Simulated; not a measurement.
# Structural relaxation of ThTi2O6 (C2/m) (108 atoms), part 2 of 2

Aim: bring ThTi2O6 (C2/m) (108 atoms) to a nearby minimum of the energy and see what moves.

Kohn-Sham DFT, PBE, norm-conserving pseudopotentials, plane waves.

The cell: 12 Th, 24 Ti and 72 O. The Brillouin zone is sampled at Γ only, in a cell whose shortest periodic width is 9 Å. No spin–orbit coupling is included.

So far. Step 3 (Relaxation): The relaxation changed the energy by -45.7 meV/atom, and atoms moved by 0.092 Å r.m.s., 0.23 Å at most.

### 5. Single point at the relaxed geometry

The electronic structure is read at the final geometry, in a run of its own.

input.yaml reads:

```yaml
crystal:
  lattice:
    - [9.822, 0.0, 0.0]
    - [0.0, 11.472, 0.0]
    - [-6.78784, 0.0, 12.32665]
  atoms:
    - { symbol: Th, position: [0.9999, 0.99974, 0.99986] }
    - { symbol: Th, position: [0.49991, 0.1664, 0.99985] }
    - { symbol: Ti, position: [0.8226, 0.99972, 0.1959] }
    - { symbol: Ti, position: [0.17698, 0.99971, 0.30372] }
    - { symbol: Ti, position: [0.32268, 0.16645, 0.19593] }
    - { symbol: Ti, position: [0.6771, 0.16633, 0.30377] }
    - { symbol: O, position: [0.77906, 0.16641, 0.20149] }
    - { symbol: O, position: [0.22081, 0.16641, 0.29828] }
    - { symbol: O, position: [0.27906, 0.99974, 0.20154] }
    - { symbol: O, position: [0.72036, 0.99973, 0.29792] }
    - { symbol: O, position: [0.97678, 0.99976, 0.15566] }
    - { symbol: O, position: [0.02285, 0.99971, 0.34398] }
    - { symbol: O, position: [0.47676, 0.16651, 0.15565] }
    - { symbol: O, position: [0.52304, 0.16632, 0.34407] }
    - { symbol: O, position: [0.65536, 0.99968, 0.05362] }
    - { symbol: O, position: [0.34405, 0.99972, 0.44609] }
    - { symbol: O, position: [0.15539, 0.16646, 0.05368] }
    - { symbol: O, position: [0.84449, 0.1663, 0.44598] }
    - { symbol: Th, position: [0.00027, 0.99973, 0.5] }
    - { symbol: Th, position: [0.4995, 0.1664, 0.49971] }
    - { symbol: Ti, position: [0.82255, 0.9997, 0.6959] }
    - { symbol: Ti, position: [0.17695, 0.9998, 0.8037] }
    - { symbol: Ti, position: [0.32266, 0.16644, 0.69592] }
    - { symbol: Ti, position: [0.67706, 0.16638, 0.80376] }
    - { symbol: O, position: [0.77921, 0.1664, 0.70166] }
    - { symbol: O, position: [0.22054, 0.1664, 0.79804] }
    - { symbol: O, position: [0.27879, 0.99973, 0.70132] }
    - { symbol: O, position: [0.72059, 0.99973, 0.79814] }
    - { symbol: O, position: [0.97662, 0.99969, 0.6556] }
    - { symbol: O, position: [0.02293, 0.99979, 0.84402] }
    - { symbol: O, position: [0.47684, 0.1665, 0.6557] }
    - { symbol: O, position: [0.52288, 0.16633, 0.844] }
    - { symbol: O, position: [0.65513, 0.99976, 0.55371] }
    - { symbol: O, position: [0.34424, 0.99979, 0.94599] }
    - { symbol: O, position: [0.1556, 0.16648, 0.55357] }
    - { symbol: O, position: [0.84425, 0.16635, 0.94607] }
    - { symbol: Th, position: [0.99967, 0.33307, 0.99976] }
    - { symbol: Th, position: [0.49995, 0.49973, 0.99987] }
    - { symbol: Ti, position: [0.82266, 0.33306, 0.19592] }
    - { symbol: Ti, position: [0.17706, 0.3331, 0.30375] }
    - { symbol: Ti, position: [0.32261, 0.49975, 0.19591] }
    - { symbol: Ti, position: [0.67701, 0.49967, 0.30375] }
    - { symbol: O, position: [0.77897, 0.49974, 0.20147] }
    - { symbol: O, position: [0.22054, 0.49974, 0.29806] }
    - { symbol: O, position: [0.2792, 0.33307, 0.20165] }
    - { symbol: O, position: [0.72066, 0.33306, 0.29814] }
    - { symbol: O, position: [0.97681, 0.33297, 0.15566] }
    - { symbol: O, position: [0.02291, 0.33313, 0.34399] }
    - { symbol: O, position: [0.47673, 0.49978, 0.15565] }
    - { symbol: O, position: [0.52291, 0.49976, 0.34402] }
    - { symbol: O, position: [0.65547, 0.33307, 0.05359] }
    - { symbol: O, position: [0.34421, 0.33319, 0.44607] }
    - { symbol: O, position: [0.15531, 0.4997, 0.05366] }
    - { symbol: O, position: [0.84422, 0.49967, 0.44605] }
    - { symbol: Th, position: [0.99988, 0.33307, 0.49983] }
    - { symbol: Th, position: [0.50003, 0.49974, 0.49993] }
    - { symbol: Ti, position: [0.82261, 0.33298, 0.6959] }
    - { symbol: Ti, position: [0.17702, 0.33311, 0.80373] }
    - { symbol: Ti, position: [0.32257, 0.49976, 0.69589] }
    - { symbol: Ti, position: [0.67699, 0.49974, 0.80373] }
    - { symbol: O, position: [0.77888, 0.49972, 0.70141] }
    - { symbol: O, position: [0.22046, 0.49974, 0.79802] }
    - { symbol: O, position: [0.27902, 0.33308, 0.70148] }
    - { symbol: O, position: [0.7207, 0.33307, 0.79821] }
    - { symbol: O, position: [0.97669, 0.33294, 0.65561] }
    - { symbol: O, position: [0.02294, 0.33317, 0.84401] }
    - { symbol: O, position: [0.4767, 0.49974, 0.65565] }
    - { symbol: O, position: [0.52287, 0.4997, 0.844] }
    - { symbol: O, position: [0.65533, 0.33296, 0.55364] }
    - { symbol: O, position: [0.34435, 0.33307, 0.94597] }
    - { symbol: O, position: [0.15534, 0.4998, 0.55362] }
    - { symbol: O, position: [0.84419, 0.49977, 0.94604] }
    - { symbol: Th, position: [0.99983, 0.6664, 0.99986] }
    - { symbol: Th, position: [0.49968, 0.83307, 0.99977] }
    - { symbol: Ti, position: [0.82262, 0.66642, 0.19593] }
    - { symbol: Ti, position: [0.17705, 0.66635, 0.30376] }
    - { symbol: Ti, position: [0.32267, 0.83308, 0.19594] }
    - { symbol: Ti, position: [0.67707, 0.8331, 0.30376] }
    [... 24 atom lines left out ...]
    - { symbol: O, position: [0.47678, 0.83304, 0.65568] }
    - { symbol: O, position: [0.52291, 0.83312, 0.84401] }
    - { symbol: O, position: [0.65541, 0.6665, 0.55361] }
    - { symbol: O, position: [0.34422, 0.66634, 0.94601] }
    - { symbol: O, position: [0.15551, 0.83292, 0.55359] }
    - { symbol: O, position: [0.84431, 0.83308, 0.94605] }
kpoints:
  mp_grid: { grid: [1, 1, 1] }
hamiltonian:
  xc: pbe
  pseudopotentials: { kind: nc, accuracy: standard }
scf:
  occupations: { method: fermi_dirac, width: 0.025 }
output:
  forces: true
  stress: true
  populations: true
  dos:
    method: { smearing: { sigma: 0.1 } }
    de: 0.1
    projected: { site_lists: { O: [O], Th: [Th], Ti: [Ti] } }
  eigenvalues: true
  write_density: true
  write_potential: true
  volumetric_format: npy
```

Run with:

```bash
$ dft run input.yaml --threads 4 --pin off --max-ram 15872MiB --backend cpu --events-out ev --progress --plain --runs-dir out
```

Run time: 2.8 min. Hardware: 4 threads of Intel Xeon Platinum 8259CL at 2.50GHz (Skylake/Cascade Lake), shared host; peak memory 7.9 GiB; 11 min of CPU time.

Numbers from this run:

```yaml
free_energy: -128012.3733 eV
free_energy_per_atom: -1185.2998 eV/atom
scf_cycles: 14
pressure: 2.76 GPa
r_m_s_force_component: 0.00144 eV/Å
longest_force: 0.00454 eV/Å
fermi_energy: 10.85 eV
spacing_of_highest_filled_and_lowest_empty_level: 3.106 eV
spilling_of_the_projection: 0.002504
```

Löwdin charges by element and coordination (they lack the spilled electrons, 0.023 e an atom on average):

```
element  coordination  atoms  mean charge (e)  spread   least    most
      O           all     72           -0.617  0.0619  -0.698  -0.547
      O             3     48           -0.577  0.0299  -0.607  -0.547
      O             4     24           -0.698  1.0e-4  -0.698  -0.697
     Th           all     12             1.16  1.0e-4    1.16    1.16
     Ti           all     24             1.37       0    1.37    1.37
```

Density of states as counts of states in windows of 0.5 eV (from the Fermi level), total and the larger projections:

```
from (eV)  to (eV)  total   O p  Ti d
      -10       -6    0.0   0.0   0.0
       -6     -5.5   27.3  19.4   5.0
     -5.5       -5   44.2  31.3   7.4
       -5     -4.5   63.3  45.6  11.8
     -4.5       -4   50.3  37.1   7.8
       -4     -3.5   38.1  29.6   4.2
     -3.5       -3   43.7  34.9   4.3
       -3     -2.5   62.9  54.3   3.6
     -2.5       -2   59.6  53.0   2.4
       -2     -1.5   42.0  37.5   1.0
     -1.5       -1    0.6   0.5   0.0
       -1        1    0.0   0.0   0.0
        1      1.5    0.6   0.0   0.6
      1.5        2   22.9   1.8  19.8
        2      2.5   66.0   7.8  53.5
      2.5        3   53.5   9.2  40.0
```

Between -26 and -10 eV lie 216 more states.

The stored curve holds about 648 of the 984 electrons; the rest, give or take the few that broadening carries across the Fermi level, lie in deeper levels below its range.

The levels nearest the highest filled one (over half full), pooled over k-points and spins:

```
level less the highest filled one (eV)  occupation
                                -0.131           2
                                -0.130           2
                               -0.0904           2
                               -0.0613           2
                               -0.0611           2
                                     0           2
                                  3.11           0
                                  3.19           0
                                  3.30           0
                                  3.35           0
                                  3.41           0
                                  3.43           0
```

Electrostatic potential energy in the ac plane at fractional y = 0.166, with atoms of Th and Ti and O within 0.2 Å of it. With pseudopotentials it is smooth inside the atoms' cores, unlike the true potential.

Ten even steps from '_' (-104 eV) to '@' (16 eV), each cell a mean:
```
@@@@@@@@@@@@@@@@@@@@%%++..::::--##@@@@@@@@@@@@**++##@@@@
@@@@@@@@@@@@@@@@@@@@%%##****##%%@@@@@@@@@@@@##--++%%@@@@
@@@@@@@@@@@@@@@@@@@@@@@@@@@@%%##%%@@@@@@%%%%%%%%@@@@@@@@
@@@@@@@@@@@@%%%%@@@@@@@@@@##----##%%##====##%%@@@@@@@@@@
@@@@@@@@@@**--++%%@@@@@@@@##**%%%%++____::##@@@@@@@@@@@@
@@@@@@@@%%****%%%%%%##%%@@@@@@@@%%++--++##@@@@@@@@@@@@@@
@@@@@@@@@@@@@@##==..::**%%@@@@@@@@%%%%@@%%**==##@@@@@@@@
@@@@@@@@@@@@%%==____==%%%%++++%%@@@@@@@@##==++%%@@@@@@@@
@@@@@@@@@@@@%%##**##%%%%++==**@@@@@@@@@@@@@@@@@@@@@@@@@@
@@@@@@@@%%##%%@@@@@@@@@@%%%%%%%%%%%%@@@@@@@@@@@@@@@@@@@@
@@@@@@**--++%%@@@@@@@@@@%%**==--++##%%@@@@@@@@@@@@@@@@@@
@@@@@@####@@@@@@@@@@@@##==--%%..--##@@@@@@@@@@@@@@@@@@@@
@@@@@@@@@@@@@@@@@@@@%%++..::==--##@@@@@@@@@@@@**++##@@@@
@@@@@@@@@@@@@@@@@@@@%%##++++##%%@@@@@@@@@@@@##--++%%@@@@
@@@@@@@@@@@@@@@@@@@@@@@@@@@@%%##%%@@@@@@%%%%%%%%@@@@@@@@
@@@@@@@@@@@@%%%%@@@@@@@@@@##----##%%**====##%%@@@@@@@@@@
@@@@@@@@@@**--++%%@@@@@@@@##**%%%%++____::##@@@@@@@@@@@@
@@@@@@@@%%****%%%%%%##%%@@@@@@@@%%++--++##@@@@@@@@@@@@@@
@@@@@@@@@@@@@@##==..::**%%@@@@@@@@%%%%@@%%**==##@@@@@@@@
@@@@@@@@@@@@%%==____==%%%%++++%%@@@@@@@@##==++%%@@@@@@@@
@@@@@@@@@@@@%%##**##%%%%++--**@@@@@@@@@@@@@@@@@@@@@@@@@@
@@@@@@@@%%##%%@@@@@@@@@@%%%%@@%%%%%%@@@@@@@@@@@@@@@@@@@@
@@@@@@**::==%%@@@@@@@@@@%%**----++##%%@@@@@@@@@@@@@@@@@@
@@@@@@####@@@@@@@@@@@@##==::**__--##@@@@@@@@@@@@@@@@@@@@
```
Columns run along a (9.8 Å; values clipped at the 3rd and 97th percentile), rows up along c (14.1 Å). Atoms in or near the plane, at fractional coordinates: Th at (0.50, 0.00), Ti at (0.32, 0.20), Ti at (0.68, 0.30), O at (0.78, 0.20), O at (0.22, 0.30), O at (0.48, 0.16), O at (0.52, 0.34), O at (0.16, 0.05), O at (0.84, 0.45), Th at (0.50, 0.50), Ti at (0.32, 0.70), Ti at (0.68, 0.80), O at (0.78, 0.70), O at (0.22, 0.80) and more.

Valence density in the ac plane at fractional y = 0.166, with atoms of Th and Ti and O within 0.2 Å of it. It is the smooth field of the valence electrons, not physical close to the nuclei.

Ten even steps from '_' (0.0 e/Å³) to '@' (8.4 e/Å³), each cell a mean:
```
______________________::%%@@##++..__________..==++--____
______________________..::::..____________..==**==..____
____________________________..--::________......________
____________..::..________--****--..::++++..____________
________..==**++..______..----::..--%%####..____________
________..==--..____..____________--**==..__....________
______________..++####::____..__________..==++==..______
______________==@@##++..::==++::________--++==..________
______________::::..__..++++==..________....____________
________::--::__________....____________________________
____..==**++..____________::==++--..____________________
____..----..__________..==%%++@@==..____________________
______________________::%%%%##++..__________..==++--____
______________________..::::..____________..==**==..____
____________________________::--::________......________
____________::::..________--****--..::++==..____________
________..==**++..______..--==::..--%%####..____________
________..==--..____..____________--**==..__....________
______________..++####::____..__________..==++==..______
______________==@@##++..::==++::________--++==..________
______________::::..__..++++==..________....____________
________::--::__________....____________________________
____..==**++::____________..==++--..____________________
____..----..____________==%%++@@==..____________________
```
Columns run along a (9.8 Å), rows up along c (14.1 Å). Atoms in or near the plane, at fractional coordinates: Th at (0.50, 0.00), Ti at (0.32, 0.20), Ti at (0.68, 0.30), O at (0.78, 0.20), O at (0.22, 0.30), O at (0.48, 0.16), O at (0.52, 0.34), O at (0.16, 0.05), O at (0.84, 0.45), Th at (0.50, 0.50), Ti at (0.32, 0.70), Ti at (0.68, 0.80), O at (0.78, 0.70), O at (0.22, 0.80) and more.

Mean Löwdin charges: O -0.62, Th +1.16, Ti +1.37 e. The largest share in the top eV of filled states is O p (90 % of the projected weight), and in the lowest eV of empty states Ti d (83 % of the projected weight).

A closer look about Th1, one of the 12 Th atoms: 13 atoms, nearest first, numbered in the order of the input, with positions taken from that point.

```
atom      x      y      z  distance (Å)  bonds  Löwdin charge (e)
 Th1   0.00   0.00   0.00          0.00      8               1.16
 O11  -1.28   0.00   1.92          2.31      3              -0.61
 O30   1.28   0.00  -1.92          2.31      3              -0.61
 O36  -1.16   1.91  -0.66          2.33      3              -0.55
 O89   1.16  -1.91   0.66          2.33      3              -0.55
O108  -1.16  -1.91  -0.66          2.33      3              -0.55
 O17   1.16   1.91   0.66          2.33      3              -0.55
  O9   1.37   0.00   2.49          2.84      4              -0.70
 O28  -1.37   0.00  -2.49          2.84      4              -0.70
Ti77   1.84  -1.91   2.42          3.59      6               1.37
 Ti5   1.84   1.91   2.42          3.59      6               1.37
Ti24  -1.84   1.91  -2.42          3.59      6               1.37
Ti96  -1.84  -1.91  -2.42          3.59      6               1.37
```

The column of bonds counts only the pairs O-Ti within 2.64 Å, O-Th within 3.18 Å; other neighbours, such as metal atoms beside each other in a compound, aren't counted, and periodic images can show an atom twice.

### 6. What came out

* energy change in the relaxation: -45.74 meV/atom
* r.m.s. displacement: 0.092 Å
* largest displacement: 0.226 Å
* free energy per atom: -1185.2998 eV/atom
* density: 6.08 g/cm³
* pressure: 2.76 GPa
* r.m.s. force component: 0.00144 eV/Å
* gap (highest filled to lowest empty level): 3.106 eV
* wall time of the 3 DFT runs: 10 min

**Reading.** Relaxation lowers the energy by 45.7 meV/atom and moves atoms by 0.092 Å r.m.s.; the r.m.s. force component goes from 0.84 to 0.0014 eV/Å. By the final cutoffs no bond was broken or made. From the first step to the last the energy fell by 4.940 eV, and the largest move was 0.23 Å (O9). The O-Th bonds change most in mean length: from 2.507 Å (spread 0.266) to 2.455 Å (spread 0.223). Counting bonds as in the table, 67 % of O atoms have 3, all Th atoms have 8 and all Ti atoms have 6 bonded neighbours. Between filled and empty levels lie 3.11 eV at Γ alone; the mesh holds the band edges only if they fold onto it, so the gap at this level can be narrower or closed.

What to keep in mind: The pressure of 2.8 GPa says that the cell would expand at this level of theory.

[Logs are printed without paths, hosts, clocks, repeated set-up lines and the standing remarks that a program may print on its own settings, such as how far it seeks lower states.]

[Hosts, paths, dates, database ids (printed as entryN), source tags and the programs' standing remarks are cut or masked in the printed files.]
